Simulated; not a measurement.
# MgHg2P2 (model structure): what the settings do to the optical spectrum, part 2 of 2

How far do the settings move the optical read-outs of MgHg2P2 (model structure)? The cell was made here by substitution or stacking, whether or not such a phase is known. It was built so: All Ca replaced by Mg and Cd replaced by Hg in the P-3m1 structure of CaCd2P2.

DFT, PBE, plane-wave PAW, default files, scalar-relativistic, independent-particle optical response without local fields.

So far. Step 4 (Sum at the mesh points, 9×9×5): The Drude plasma energy along the first axis goes from 2.18 to 1.37 eV and the centre of weight of the strongest loss peak stays at 15.0 eV, in 4.7 % of the base run's time.

## 5. Norm-conserving files (continued)

Level of this step: DFT, PBE, plane waves, norm-conserving files, scalar-relativistic, independent-particle optical response without local fields.

The runs together, line E ∥ x or y. Table of Im ε, E ∥ x or y by photon energy; read off at these points:

```
photon energy (eV)  base run  norm-conserving files
              0.50      14.6                   14.9
              1.00      12.3                   12.3
              1.50      15.2                   15.3
              2.00      24.1                   24.2
              2.10      24.5                   24.5
              2.50      22.2                   22.2
              3.00      13.8                   13.7
              3.50      14.8                   14.8
              4.00      14.4                   14.4
              4.50      10.6                   10.6
              5.00      8.19                   8.18
              5.50      7.16                   7.16
              6.00      5.45                   5.46
              6.50      3.90                   3.91
              7.00      3.00                   3.01
              7.50      2.77                   2.78
              8.00      2.67                   2.68
              8.50      2.38                   2.40
              9.00      2.18                   2.18
              9.50      1.48                   1.48
             10.00      1.08                   1.08
             10.50      1.07                   1.08
             11.00      1.01                   1.02
             11.50     0.990                  0.995
             12.00     0.842                  0.847
             12.50     0.761                  0.767
             13.00     0.752                  0.758
             13.50     0.811                  0.817
             14.00     0.806                  0.811
             14.50     0.718                  0.723
             15.00     0.642                  0.646
             15.50     0.558                  0.562
             16.00     0.533                  0.536
             16.50     0.531                  0.535
             17.00     0.529                  0.534
             17.50     0.552                  0.557
             18.00     0.621                  0.627
             18.50     0.593                  0.598
             19.00     0.582                  0.587
             19.50     0.482                  0.487
             20.00     0.475                  0.480
             20.50     0.472                  0.477
             21.00     0.451                  0.456
             21.50     0.417                  0.421
             22.00     0.400                  0.404
```

The conductivity's main peak above 1 eV stays at 4.11 eV, the Drude plasma energy along the first axis goes from 2.18 to 2.20 eV and the centre of weight of the strongest loss peak stays at 15.0 eV, at about the same cost.

## 6. All-electron LAPW

The same functional with all electrons and no frozen core.

This step: DFT, PBE, all-electron LAPW, scalar-relativistic, independent-particle optical response without local fields.

input.yaml reads:

```yaml
crystal:
  lattice:
    - [4.2080471838, 0.0, 0.0]
    - [-2.1040235919, 3.6442757615, 0.0]
    - [0.0, 0.0, 6.9992828524]
  atoms:
    - { symbol: Hg, position: [0.6666666667, 0.3333333333, 0.3571483712] }
    - { symbol: Hg, position: [0.3333333333, 0.6666666667, 0.6428516288] }
    - { symbol: P, position: [0.6666666667, 0.3333333333, 0.7913235482] }
    - { symbol: P, position: [0.3333333333, 0.6666666667, 0.2086764518] }
    - { symbol: Mg, position: [0.0, 0.0, 0.0] }
kpoints:
  mp_grid: { grid: [6, 6, 3] }
scf:
  occupations: { method: fermi_dirac, width: 0.05 }
hamiltonian:
  xc: pbe
  pseudopotentials: { kind: all_electron, lapw: {} }
output:
  optics:
    e_range: [0, 22]
    de: 0.05
    sigma: 0.2
    drude_damping: 0.1
    nscf_kmesh: { grid: [9, 9, 5] }
    bands: { spectra_wanted_up_to: 22 }
```

Started as:

```console
$ dft run input.yaml --threads 4 --pin off --max-ram 8192MiB --backend cpu --events-out ev --progress --plain --runs-dir out
```

Numbers of over 12 decimals in the logs are rounded to 6 here.

The log of the run:

```text
[...]
Crystal: 5 atoms, lattice volume = 107.336 Å³
Basis set: ecut = 264.682223 eV, 1075 PW (Γ), exchange–correlation at level 2
Bands: 75, of which v1, the nominal top of the filled ones, is band 62 counted from 1 (61 counted from 0)
[...]
k-points: 17 of 108
[...]
SCF 1 converged in 11 iterations: F = -1091728.791777 eV  dr2 = 7.44e-12
[...]
SCF converged after 11 iterations
Free energy (F): -1091728.791777 eV
[...]
Fermi energy:    11.849909 eV
[...]
(head of the table of spectra)
# intraband_term = drude
# n_periodic_directions = 3
[...]
# f_sum_interband_n_eff(xx yy zz) = 43.187308 43.187308 42.698866
# fermi_ev = 11.876899
# fermi_mp_grid = 9 9 5
# fermi_mp_shift = 0 0 0
# occupation_method = fermi_dirac
# smearing_width_ev = 5e-2
# intraband_participation_number = 31.582142 of 405 mesh points
# drude_damping_ev = 1e-1
[...]
# drude_plasma_energy_ev(xx yy zz) = 1.372272 1.372272 1.784666
[...]
# f_sum_intraband_n_eff(xx yy zz) = 0.146592 0.146592 0.247939
# f_sum_n_eff(xx yy zz) = 43.334792 43.334792 42.946805 of n_electrons = 124.000000
# n_bands = 136
# n_bands_set_by = photon_energy
# valid_up_to_ev = 35.865944
# evaluated_top_ev = 385.550000
```

The job ended after 48 s (4 threads of Intel Xeon Platinum 8488C (Sapphire Rapids), shared host; peak memory 1.2 GiB).

This step gave:

| Item | Value |
| --- | --- |
| centre of weight of the strongest loss peak in the window | 15.45 eV |
| Drude plasma energy, first axis | 1.372 eV |
| bands summed | 136 |
| spectra valid up to | 35.87 eV |
| electrons in the f-sum | 43.33 |

The sum runs over mesh points 0.19 Å⁻¹ apart with no interpolation, so peaks are partly noise of the mesh, and the Drude plasma energy, a sum over the Fermi surface, isn't converged.

The Im ε, E ∥ x or y has structure finer than the step of the table below, so its rows give means over 1 eV, whole bins alone (the curve runs from 0.3 to 22 eV). Peaks (eV: height): base run 2.1: 24.5; all-electron LAPW 1.9: 27.4.

The runs together, line E ∥ x or y. Im ε, E ∥ x or y against photon energy; means over each step:

```csv
photon energy (eV),base run,all-electron LAPW
1,12.9,16.3
2,21.6,22.8
3,15.9,15.4
4,13.9,13.4
5,8.42,8.83
6,5.39,5.26
7,3.11,3.11
8,2.62,2.60
9,2.09,2.08
10,1.15,1.14
11,1.03,1.04
12,0.855,0.858
13,0.761,0.752
14,0.795,0.799
15,0.636,0.641
16,0.539,0.529
17,0.532,0.536
18,0.596,0.593
19,0.562,0.565
20,0.473,0.472
21,0.448,0.444
```

The Drude plasma energy along the first axis goes from 2.18 to 1.37 eV and the centre of weight of the strongest loss peak goes from 15.0 to 15.5 eV, in 20 % of the base run's time. Part of this change is the error of a sum at mesh points without interpolation, not the method.

## 7. Runs side by side

Times are for 4 threads of Intel Xeon Platinum 8488C (Sapphire Rapids), shared host. The series side by side:

| no. | run | Drude plasma energy, first axis (eV) | centre of weight of the strongest loss peak in the window (eV) | time | memory (GiB) |
| --- | --- | --- | --- | --- | --- |
| 1 | spectrum | 2.182 | 14.98 | 3.9 min | 1.9 |
| 2 | sum at the mesh points, 9×9×5 (k not converged) | 1.373 | 15.04 | 11 s | 0.89 |
| 3 | norm-conserving files | 2.197 | 14.96 | 4.2 min | 2.8 |
| 4 | all-electron LAPW (k not converged) | 1.372 | 15.45 | 48 s | 1.2 |

## 8. Summary of results

| Item | Value |
| --- | --- |
| main peak of the optical conductivity above 1 eV, first axis | 4.11 eV |
| Drude plasma energy, first axis | 2.18 eV |
| centre of weight of the strongest loss peak in the window, first axis | 15.0 eV |

What this shows: The Drude plasma energy along the first axis moves most in “all-electron LAPW” (-37 %, partly through the sum over k) and “sum at the mesh points, 9×9×5” (-37 %). It changes by under 1 % in “norm-conserving files”. Along x the bare Drude plasma energy is 2.2 eV; Re ε first rises through zero at 0.48 eV, far lower, because interband transitions screen the carriers. Im ε is 16 there, so the loss peak at that energy is weak. Across the runs of step 7 the Drude plasma energy, first axis runs from 1.37 eV (all-electron LAPW (k not converged)) to 2.20 eV (norm-conserving files), while the wall time spans a factor of 23. In the base run ε includes the program's bounded estimate of what the bands above those summed add. The carriers' damping of 0.1 eV is typed, not computed; at 0.8 eV the carriers give 7 % of Im ε along the first axis; the rest comes from the sum over bands, which at low energy also holds close bands and the noise of the mesh. Spin-orbit coupling is left out although heavy atoms are present. The cell grew by 23 % in the relaxation, which can come from the guessed start or, where layers or molecules are weakly bound, from the missing dispersion term; a larger cell lowers ε. The Fermi-Dirac width of 0.05 eV acts as an electron temperature of 580 K in the carriers' term.

[Logs are printed without paths, hosts, clocks, repeated set-up lines and the standing remarks that a program may print on its own settings, such as how far it seeks lower states.]

[Hosts, paths, dates, database ids (printed as entryN), source tags and the programs' standing remarks are cut or masked in the printed files.]
